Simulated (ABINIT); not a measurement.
# Beyond one shot: Diamond (Fd-3m, 2 atoms a cell), part 2 of 3

Wanted: G0W0 and self-consistent gaps of Diamond (Fd-3m, 2 atoms a cell), with the cost of the cycles.

ABINIT 10.8.3; LDA and many-body steps on it, plane waves. Known limits of the many-body steps: not at the basis limit; coarse k mesh.

So far. Step 4 (G0W0): The gap on the mesh goes from 4.16 eV to 5.65 eV, a correction of +1.49 eV. Step 5 (evGW0, cycle 1): Against G0W0 in ABINIT (6×6×6 mesh, 58 bands, screening to 244.9 eV, Godby-Needs plasmon pole), the gap moves by +0.295 eV. This first cycle still uses the starting levels; it takes the full correction, at all points of the mesh, and its linearised value is 5.652 eV.

**6. evGW0, cycle 2**

Level of this step: evGW0 on LDA, plane waves, norm-conserving pseudopotentials (ABINIT).

The corrected levels of the last cycle go back in.

run.abi

```
acell 3*1.0 Angstrom
rprim 
  -0.000000000000 1.783370000000 1.783370000000
  1.783370000000 -0.000000000000 1.783370000000
  1.783370000000 1.783370000000 0.000000000000
ntypat 1
znucl 6
natom 2
typat 1 1
xred 
  0.000000000000 0.000000000000 -0.000000000000
  0.250000000000 0.250000000000 0.250000000000
pp_dirpath "pseudos"
pseudos "C.upf"
ecut 37
ngkpt 6 6 6
nshiftk 1
shiftk 0 0 0
kptopt 1
chksymbreak 0
istwfk *1
occopt 1
irdwfk 1
optdriver 4
nband 58
gwcalctyp 10
ecutsigx 37
symsigma 1
nkptgw 16
kptgw 
  0.0000000000 0.0000000000 0.0000000000
  0.1666666667 0.0000000000 0.0000000000
  0.3333333333 0.0000000000 0.0000000000
  0.5000000000 0.0000000000 0.0000000000
  0.1666666667 0.1666666667 0.0000000000
  0.3333333333 0.1666666667 0.0000000000
  0.5000000000 0.1666666667 0.0000000000
  -0.3333333333 0.1666666667 0.0000000000
  -0.1666666667 0.1666666667 0.0000000000
  0.3333333333 0.3333333333 0.0000000000
  0.5000000000 0.3333333333 0.0000000000
  -0.3333333333 0.3333333333 0.0000000000
  0.5000000000 0.5000000000 0.0000000000
  0.5000000000 0.3333333333 0.1666666667
  -0.3333333333 0.3333333333 0.1666666667
  -0.3333333333 0.5000000000 0.1666666667
bdgw 
  1 8
  1 8
  1 8
  1 8
  1 8
  1 8
  1 8
  1 8
  1 8
  1 8
  1 8
  1 8
  1 8
  1 8
  1 8
  1 8
ecuteps 9
irdscr 1
ppmodel 1
irdqps 1
indata_prefix "in"
outdata_prefix "out"
tmpdata_prefix "tmp"
```

Started as:

```console
$ OMP_NUM_THREADS=1 mpirun -n 4 abinit run.abi > log
```

Output:

```text
.Version 10.8.3 of ABINIT. v10.8.2 released Aug 2026.

 Symmetries : space group Fd -3 m (#227); Bravais cF (face-center cubic)
[... echo of the input left out ...]
== DATASET  1 ==================================================================
-   mpi_nproc: 4, omp_nthreads: 1 (-1 if OMP is not activated)

--- !DatasetInfo
iteration_state: {dtset: 1, }
dimensions: {natom: 2, nkpt: 16, mband: 58, nsppol: 1, nspinor: 1, nspden: 1, mpw: 869, }
cutoff_energies: {ecut:  37.0, pawecutdg:  -1.0, }
[...]
.  kptgw no:  3; Maximum DeltaE = (  -0.113  -0.000) for band index:  6
[...]
.  kptgw no: 15; Maximum DeltaE = (   0.146   0.004) for band index:  1
.  kptgw no: 16; Maximum DeltaE = (   0.135  -0.000) for band index:  1

== END DATASET(S) ==============================================================
================================================================================

 -outvars: echo values of variables after computation  --------
           etotal      0.0000000000E+00
            nband          58
             nkpt          16
          spgroup         227
 [... the other variables as echoed above ...]

 Calculation completed.
```

It took 1.7 min on 4 MPI ranks of Arm Neoverse V1, shared host; peak memory 0.7 GiB; 6.8 min of CPU time.

This step gave:

```
quasiparticle gap on the mesh                         : 5.812 eV
gap of the density functional on the mesh             : 4.162 eV
k of the valence top                                  : 0, 0, 0
k of the conduction bottom                            : 0.3333, 0.3333, 0
least direct quasiparticle gap on the computed points : 7.572 eV
```

Against the cycle before, the gap moves by −0.135 eV.

**7. evGW0, cycle 3**

run.abi is that of step 6.

Output:

```text
.Version 10.8.3 of ABINIT. v10.8.2 released Aug 2026.

 Symmetries : space group Fd -3 m (#227); Bravais cF (face-center cubic)
[... echo of the input left out ...]
== DATASET  1 ==================================================================
-   mpi_nproc: 4, omp_nthreads: 1 (-1 if OMP is not activated)

--- !DatasetInfo
iteration_state: {dtset: 1, }
dimensions: {natom: 2, nkpt: 16, mband: 58, nsppol: 1, nspinor: 1, nspden: 1, mpw: 869, }
cutoff_energies: {ecut:  37.0, pawecutdg:  -1.0, }
[...]
.  kptgw no:  3; Maximum DeltaE = (   0.338  -0.000) for band index:  5
[...]
.  kptgw no: 15; Maximum DeltaE = (   0.016  -0.001) for band index:  8
.  kptgw no: 16; Maximum DeltaE = (   0.015  -0.003) for band index:  8

== END DATASET(S) ==============================================================
================================================================================

 -outvars: echo values of variables after computation  --------
           etotal      0.0000000000E+00
            nband          58
             nkpt          16
          spgroup         227
 [... the other variables as echoed above ...]

 Calculation completed.
```

Run time: 1.7 min. Hardware: 4 MPI ranks; peak memory 0.7 GiB.

Numbers from this step:

* quasiparticle gap on the mesh: 5.822 eV
* gap of the density functional on the mesh: 4.162 eV
* k of the valence top: 0, 0, 0
* k of the conduction bottom: 0.3333, 0.3333, 0
* least direct quasiparticle gap on the computed points: 7.59 eV

Against the cycle before, the gap moves by +0.010 eV.

**8. Screening, 6×6×6 mesh, 58 bands, screening to 244.9 eV**

This step: RPA screening on LDA, plane waves, norm-conserving pseudopotentials.

run.abi

```
acell 3*1.0 Angstrom
rprim 
  -0.000000000000 1.783370000000 1.783370000000
  1.783370000000 -0.000000000000 1.783370000000
  1.783370000000 1.783370000000 0.000000000000
ntypat 1
znucl 6
natom 2
typat 1 1
xred 
  0.000000000000 0.000000000000 -0.000000000000
  0.250000000000 0.250000000000 0.250000000000
pp_dirpath "pseudos"
pseudos "C.upf"
ecut 37
ngkpt 6 6 6
nshiftk 1
shiftk 0 0 0
kptopt 1
chksymbreak 0
istwfk *1
occopt 1
irdwfk 1
optdriver 3
nband 58
ecuteps 9
inclvkb 2
awtr 1
symchi 1
gwcalctyp 10
mbpt_sciss 2.182 eV
nqptdm 1
qptdm 
  0 0 0
indata_prefix "in"
outdata_prefix "out"
tmpdata_prefix "tmp"
```

Output:

```text
.Version 10.8.3 of ABINIT. v10.8.2 released Aug 2026.

 Symmetries : space group Fd -3 m (#227); Bravais cF (face-center cubic)
[... echo of the input left out ...]
== DATASET  1 ==================================================================
-   mpi_nproc: 4, omp_nthreads: 1 (-1 if OMP is not activated)

--- !DatasetInfo
iteration_state: {dtset: 1, }
dimensions: {natom: 2, nkpt: 16, mband: 58, nsppol: 1, nspinor: 1, nspden: 1, mpw: 869, }
cutoff_energies: {ecut:  37.0, pawecutdg:  -1.0, }
electrons: {nelect:   8.00000000E+00, charge:   0.00000000E+00, occopt:   1.00000000E+00, tsmear:   1.00000000E-02, }

 SCREENING: Calculation of the susceptibility and dielectric matrices

 Based on a program developped by R.W. Godby, V. Olevano, G. Onida, and L. Reining.
 Incorporated in ABINIT by V. Olevano, G.-M. Rignanese, and M. Torrent.
.Using double precision arithmetic ; gwpc =  8

[... cell and pseudopotentials left out ...]
--------------------------------------------------------------------------------

 ==== K-mesh for the wavefunctions ====
 Number of points in the irreducible wedge :    16
[... list of points left out ...]
 Together with 48 symmetry operations and time-reversal symmetry
 yields   216 points in the full Brillouin Zone.

 ==== Q-mesh for the screening function ====
 Number of points in the irreducible wedge :    16
[... list of points left out ...]
 Together with 48 symmetry operations and time-reversal symmetry
 yields   216 points in the full Brillouin Zone.

 setmesh: FFT mesh size selected  =    20x   20x   20
          total number of points  =         8000

 vcoul_init : cutoff-mode = AUXILIARY_FUNCTION
 q-points for optical limit:   1
     1)      0.000010    0.000020    0.000030

 Dielectric matrix will be calculated only for some
 selected q points provided by the user through the input variables
 nqptdm and qptdm

- screening: taking advantage of time-reversal symmetry
- Maximum band index for partially occupied states nbvw = 4
- Remaining bands to be divided among processors   nbcw = 54
- Number of bands treated by each node ~13

 rdqps: reading QP wavefunctions of the previous step
        looking for file in_QPS
 file not found, 1st iteration initialized with KS eigenelements

 screening : performing a first self-consistency
 update of the energies in W by a scissor operator
 applying a scissor operator of [eV] :   2.182

 Number of electrons calculated from density =    8.0000; Expected =    8.0000
 average of density, n =  0.104505
 r_s =    1.3170
 omega_plasma =   31.1835 [eV]

 calculating chi0 at frequencies [eV] :
  1    0.000000E+00    0.000000E+00
  2    0.000000E+00    3.118352E+01

--------------------------------------------------------------------------------
  q-point number  1        q = ( 0.000000, 0.000000, 0.000000) [r.l.u.]
--------------------------------------------------------------------------------
[... chi0 elements left out ...]
 For q-point:  0.000010 0.000020 0.000030
  dielectric constant =   5.0099
  dielectric constant without local fields =   5.3423

  Average fulfillment of the sum rule on Im[epsilon] for q-point    1 :     89.59  [%]
[... wings left out ...]
== END DATASET(S) ==============================================================
================================================================================

 -outvars: echo values of variables after computation  --------
           etotal      0.0000000000E+00
            nband          58
             nkpt          16
          spgroup         227
 [... the other variables as echoed above ...]

 Calculation completed.
```

Run time: 1.7 s. Hardware: 4 MPI ranks; peak memory 0.11 GiB.

Numbers from this step:

* ε∞ with local fields, on this mesh, along the program's q direction: 5.010
* the same without local fields: 5.342
* plasma frequency: 31.18 eV
* plane waves in the screening matrix: 113

This screening uses the functional's bands under a rigid shift, the mean opening of the cycle before.

**9. Screening, 6×6×6 mesh, 58 bands, screening to 244.9 eV**

This step: RPA screening on LDA from quasiparticle energies, plane waves, norm-conserving pseudopotentials.

Edit run.abi of step 8 so:

```diff
@@ -29,7 +29,21 @@
 symchi 1
+irdqps 1
 gwcalctyp 10
-mbpt_sciss 2.182 eV
-nqptdm 1
+nqptdm 15
 qptdm 
-  0 0 0
+  0.1666666667 0.0000000000 0.0000000000
+  0.3333333333 0.0000000000 0.0000000000
+  0.5000000000 0.0000000000 0.0000000000
+  0.1666666667 0.1666666667 0.0000000000
+  0.3333333333 0.1666666667 0.0000000000
+  0.5000000000 0.1666666667 0.0000000000
+  -0.3333333333 0.1666666667 0.0000000000
+  -0.1666666667 0.1666666667 0.0000000000
+  0.3333333333 0.3333333333 0.0000000000
+  0.5000000000 0.3333333333 0.0000000000
+  -0.3333333333 0.3333333333 0.0000000000
+  0.5000000000 0.5000000000 0.0000000000
+  0.5000000000 0.3333333333 0.1666666667
+  -0.3333333333 0.3333333333 0.1666666667
+  -0.3333333333 0.5000000000 0.1666666667
 indata_prefix "in"
```

mrgscr.stdin

```
2
merged
q0_SCR
out_SCR
1
```

Started as:

```console
$ OMP_NUM_THREADS=1 mpirun -n 4 abinit run.abi > log; mrgscr < mrgscr.stdin
```

Output:

```text
.Version 10.8.3 of ABINIT. v10.8.2 released Aug 2026.

 Symmetries : space group Fd -3 m (#227); Bravais cF (face-center cubic)
[... echo of the input left out ...]
== DATASET  1 ==================================================================
-   mpi_nproc: 4, omp_nthreads: 1 (-1 if OMP is not activated)

--- !DatasetInfo
iteration_state: {dtset: 1, }
dimensions: {natom: 2, nkpt: 16, mband: 58, nsppol: 1, nspinor: 1, nspden: 1, mpw: 869, }
cutoff_energies: {ecut:  37.0, pawecutdg:  -1.0, }
[...]
q-point number  1        q = ( 0.166667, 0.000000, 0.000000) [r.l.u.]
--------------------------------------------------------------------------------
[... chi0 elements left out ...]
  Average fulfillment of the sum rule on Im[epsilon] for q-point    2 :    107.67  [%]

--------------------------------------------------------------------------------
  q-point number  2        q = ( 0.333333, 0.000000, 0.000000) [r.l.u.]
--------------------------------------------------------------------------------
[... chi0 elements left out ...]
  Average fulfillment of the sum rule on Im[epsilon] for q-point    3 :    100.17  [%]

 [... 13 further q-points ...]
```

It took 10 s on 4 MPI ranks; peak memory 0.42 GiB; 40 s of CPU time.

Numbers from this step:

* plasma frequency: 31.18 eV
* plane waves in the screening matrix: 113

This screening reads the quasiparticle levels of the cycle before.

**10. evGW, cycle 1**

This step: evGW on LDA, plane waves, norm-conserving pseudopotentials.

Edit run.abi of step 9 so:

```diff
@@ -23,12 +23,10 @@
 irdwfk 1
-optdriver 3
+optdriver 4
 nband 58
-ecuteps 9
-inclvkb 2
-awtr 1
-symchi 1
-irdqps 1
 gwcalctyp 10
-nqptdm 15
-qptdm 
+ecutsigx 37
+symsigma 1
+nkptgw 16
+kptgw 
+  0.0000000000 0.0000000000 0.0000000000
   0.1666666667 0.0000000000 0.0000000000
@@ -48,2 +46,23 @@
   -0.3333333333 0.5000000000 0.1666666667
+bdgw 
+  1 8
+  1 8
+  1 8
+  1 8
+  1 8
+  1 8
+  1 8
+  1 8
+  1 8
+  1 8
+  1 8
+  1 8
+  1 8
+  1 8
+  1 8
+  1 8
+ecuteps 9
+irdscr 1
+ppmodel 1
+irdqps 1
 indata_prefix "in"
```

Started as:

```console
$ OMP_NUM_THREADS=1 mpirun -n 4 abinit run.abi > log
```

Output:

```text
.Version 10.8.3 of ABINIT. v10.8.2 released Aug 2026.

 Symmetries : space group Fd -3 m (#227); Bravais cF (face-center cubic)
[... echo of the input left out ...]
== DATASET  1 ==================================================================
-   mpi_nproc: 4, omp_nthreads: 1 (-1 if OMP is not activated)

--- !DatasetInfo
iteration_state: {dtset: 1, }
dimensions: {natom: 2, nkpt: 16, mband: 58, nsppol: 1, nspinor: 1, nspden: 1, mpw: 869, }
cutoff_energies: {ecut:  37.0, pawecutdg:  -1.0, }
[...]
.  kptgw no:  3; Maximum DeltaE = (   0.349  -0.000) for band index:  5
[...]
.  kptgw no: 15; Maximum DeltaE = (  -0.314   0.014) for band index:  1
.  kptgw no: 16; Maximum DeltaE = (  -0.276   0.006) for band index:  1

== END DATASET(S) ==============================================================
================================================================================

 -outvars: echo values of variables after computation  --------
           etotal      0.0000000000E+00
            nband          58
             nkpt          16
          spgroup         227
 [... the other variables as echoed above ...]

 Calculation completed.
```

Wall time 1.7 min (4 MPI ranks); peak memory 0.7 GiB.

Numbers from this step:

- quasiparticle gap on the mesh: 6.063 eV
- gap of the density functional on the mesh: 4.162 eV
- k of the valence top: 0, 0, 0
- k of the conduction bottom: 0.3333, 0.3333, 0
- least direct quasiparticle gap on the computed points: 7.841 eV

Against G0W0 in ABINIT (6×6×6 mesh, 58 bands, screening to 244.9 eV, Godby-Needs plasmon pole), the gap moves by +0.411 eV.

**11. Screening, 6×6×6 mesh, 58 bands, screening to 244.9 eV**

This step: RPA screening on LDA, plane waves, norm-conserving pseudopotentials.

run.abi

```
acell 3*1.0 Angstrom
rprim 
  -0.000000000000 1.783370000000 1.783370000000
  1.783370000000 -0.000000000000 1.783370000000
  1.783370000000 1.783370000000 0.000000000000
ntypat 1
znucl 6
natom 2
typat 1 1
xred 
  0.000000000000 0.000000000000 -0.000000000000
  0.250000000000 0.250000000000 0.250000000000
pp_dirpath "pseudos"
pseudos "C.upf"
ecut 37
ngkpt 6 6 6
nshiftk 1
shiftk 0 0 0
kptopt 1
chksymbreak 0
istwfk *1
occopt 1
irdwfk 1
optdriver 3
nband 58
ecuteps 9
inclvkb 2
awtr 1
symchi 1
gwcalctyp 10
mbpt_sciss 2.514 eV
nqptdm 1
qptdm 
  0 0 0
indata_prefix "in"
outdata_prefix "out"
tmpdata_prefix "tmp"
```

Output:

```text
.Version 10.8.3 of ABINIT. v10.8.2 released Aug 2026.

 Symmetries : space group Fd -3 m (#227); Bravais cF (face-center cubic)
[... echo of the input left out ...]
== DATASET  1 ==================================================================
-   mpi_nproc: 4, omp_nthreads: 1 (-1 if OMP is not activated)

--- !DatasetInfo
iteration_state: {dtset: 1, }
dimensions: {natom: 2, nkpt: 16, mband: 58, nsppol: 1, nspinor: 1, nspden: 1, mpw: 869, }
cutoff_energies: {ecut:  37.0, pawecutdg:  -1.0, }
[...]
[... chi0 elements left out ...]
 For q-point:  0.000010 0.000020 0.000030
  dielectric constant =   4.9163
  dielectric constant without local fields =   5.2352

  Average fulfillment of the sum rule on Im[epsilon] for q-point    1 :     90.11  [%]
[... wings left out ...]
== END DATASET(S) ==============================================================
================================================================================

 -outvars: echo values of variables after computation  --------
           etotal      0.0000000000E+00
            nband          58
             nkpt          16
          spgroup         227
 [... the other variables as echoed above ...]

 Calculation completed.
```

The job ended after 1.7 s (4 MPI ranks; peak memory 0.11 GiB).

This step gave:

```
ε∞ with local fields, on this mesh, along the program's q direction : 4.916
the same without local fields                                       : 5.235
plasma frequency                                                    : 31.18 eV
plane waves in the screening matrix                                 : 113
```

This screening uses the functional's bands under a rigid shift, the mean opening of the cycle before.

**12. Screening, 6×6×6 mesh, 58 bands, screening to 244.9 eV**

This step: RPA screening on LDA from quasiparticle energies, plane waves, norm-conserving pseudopotentials.

Edit run.abi of step 11 so:

```diff
@@ -29,7 +29,21 @@
 symchi 1
+irdqps 1
 gwcalctyp 10
-mbpt_sciss 2.514 eV
-nqptdm 1
+nqptdm 15
 qptdm 
-  0 0 0
+  0.1666666667 0.0000000000 0.0000000000
+  0.3333333333 0.0000000000 0.0000000000
+  0.5000000000 0.0000000000 0.0000000000
+  0.1666666667 0.1666666667 0.0000000000
+  0.3333333333 0.1666666667 0.0000000000
+  0.5000000000 0.1666666667 0.0000000000
+  -0.3333333333 0.1666666667 0.0000000000
+  -0.1666666667 0.1666666667 0.0000000000
+  0.3333333333 0.3333333333 0.0000000000
+  0.5000000000 0.3333333333 0.0000000000
+  -0.3333333333 0.3333333333 0.0000000000
+  0.5000000000 0.5000000000 0.0000000000
+  0.5000000000 0.3333333333 0.1666666667
+  -0.3333333333 0.3333333333 0.1666666667
+  -0.3333333333 0.5000000000 0.1666666667
 indata_prefix "in"
```

mrgscr.stdin is that of step 9.

Started as:

```console
$ OMP_NUM_THREADS=1 mpirun -n 4 abinit run.abi > log; mrgscr < mrgscr.stdin
```

Output:

```text
.Version 10.8.3 of ABINIT. v10.8.2 released Aug 2026.

 Symmetries : space group Fd -3 m (#227); Bravais cF (face-center cubic)
[... echo of the input left out ...]
== DATASET  1 ==================================================================
-   mpi_nproc: 4, omp_nthreads: 1 (-1 if OMP is not activated)

--- !DatasetInfo
iteration_state: {dtset: 1, }
dimensions: {natom: 2, nkpt: 16, mband: 58, nsppol: 1, nspinor: 1, nspden: 1, mpw: 869, }
cutoff_energies: {ecut:  37.0, pawecutdg:  -1.0, }
[...]
q-point number  1        q = ( 0.166667, 0.000000, 0.000000) [r.l.u.]
--------------------------------------------------------------------------------
[... chi0 elements left out ...]
  Average fulfillment of the sum rule on Im[epsilon] for q-point    2 :    109.41  [%]

--------------------------------------------------------------------------------
  q-point number  2        q = ( 0.333333, 0.000000, 0.000000) [r.l.u.]
--------------------------------------------------------------------------------
[... chi0 elements left out ...]
  Average fulfillment of the sum rule on Im[epsilon] for q-point    3 :    101.32  [%]

 [... 13 further q-points ...]
```

Wall time 9.9 s (4 MPI ranks); peak memory 0.42 GiB.

Numbers from this step:

```
plasma frequency                    : 31.18 eV
plane waves in the screening matrix : 113
```

This screening reads the quasiparticle levels of the cycle before.

**13. evGW, cycle 2**

This step: evGW on LDA, plane waves, norm-conserving pseudopotentials.

Edit run.abi of step 12 so:

```diff
@@ -23,12 +23,10 @@
 irdwfk 1
-optdriver 3
+optdriver 4
 nband 58
-ecuteps 9
-inclvkb 2
-awtr 1
-symchi 1
-irdqps 1
 gwcalctyp 10
-nqptdm 15
-qptdm 
+ecutsigx 37
+symsigma 1
+nkptgw 16
+kptgw 
+  0.0000000000 0.0000000000 0.0000000000
   0.1666666667 0.0000000000 0.0000000000
@@ -48,2 +46,23 @@
   -0.3333333333 0.5000000000 0.1666666667
+bdgw 
+  1 8
+  1 8
+  1 8
+  1 8
+  1 8
+  1 8
+  1 8
+  1 8
+  1 8
+  1 8
+  1 8
+  1 8
+  1 8
+  1 8
+  1 8
+  1 8
+ecuteps 9
+irdscr 1
+ppmodel 1
+irdqps 1
 indata_prefix "in"
```

Started as:

```console
$ OMP_NUM_THREADS=1 mpirun -n 4 abinit run.abi > log
```

Output:

```text
.Version 10.8.3 of ABINIT. v10.8.2 released Aug 2026.

 Symmetries : space group Fd -3 m (#227); Bravais cF (face-center cubic)
[... echo of the input left out ...]
== DATASET  1 ==================================================================
-   mpi_nproc: 4, omp_nthreads: 1 (-1 if OMP is not activated)

--- !DatasetInfo
iteration_state: {dtset: 1, }
dimensions: {natom: 2, nkpt: 16, mband: 58, nsppol: 1, nspinor: 1, nspden: 1, mpw: 869, }
cutoff_energies: {ecut:  37.0, pawecutdg:  -1.0, }
[...]
.  kptgw no:  3; Maximum DeltaE = (   0.077  -0.006) for band index:  5
[...]
.  kptgw no: 15; Maximum DeltaE = (  -0.022  -0.000) for band index:  3
.  kptgw no: 16; Maximum DeltaE = (  -0.022   0.002) for band index:  1

== END DATASET(S) ==============================================================
================================================================================

 -outvars: echo values of variables after computation  --------
           etotal      0.0000000000E+00
            nband          58
             nkpt          16
          spgroup         227
 [... the other variables as echoed above ...]

 Calculation completed.
```

It took 1.7 min on 4 MPI ranks; peak memory 0.7 GiB.

Numbers from this step:

* quasiparticle gap on the mesh: 6.083 eV
* gap of the density functional on the mesh: 4.162 eV
* k of the valence top: 0, 0, 0
* k of the conduction bottom: 0.3333, 0.3333, 0
* least direct quasiparticle gap on the computed points: 7.862 eV

Against the cycle before, the gap moves by +0.020 eV.

(Part 2 of 3 ends here.)

[Paths, hosts, dates, memory and timing lines, banners, echoed tables and standing remarks are left out of the program output.]

[Logs are printed without paths, hosts, clocks, repeated set-up lines and the standing remarks that a program may print on its own settings, such as how far it seeks lower states.]

[Runs of the session that timed out or met a known fault of the program may be left out.]

[Hosts, paths, dates, database ids (printed as entryN), source tags and the programs' standing remarks are cut or masked in the printed files.]

[G0W0 gaps are taken among the corrected bands and points alone; a level outside them can change the order at an edge.]

[Where the unnamed code stands beside ABINIT at settings called matched, ABINIT's density can come from a denser mesh and the files from another edition; pairs whose starting gaps differed by over 0.03 eV were left out, so agreement reads better than it is.]
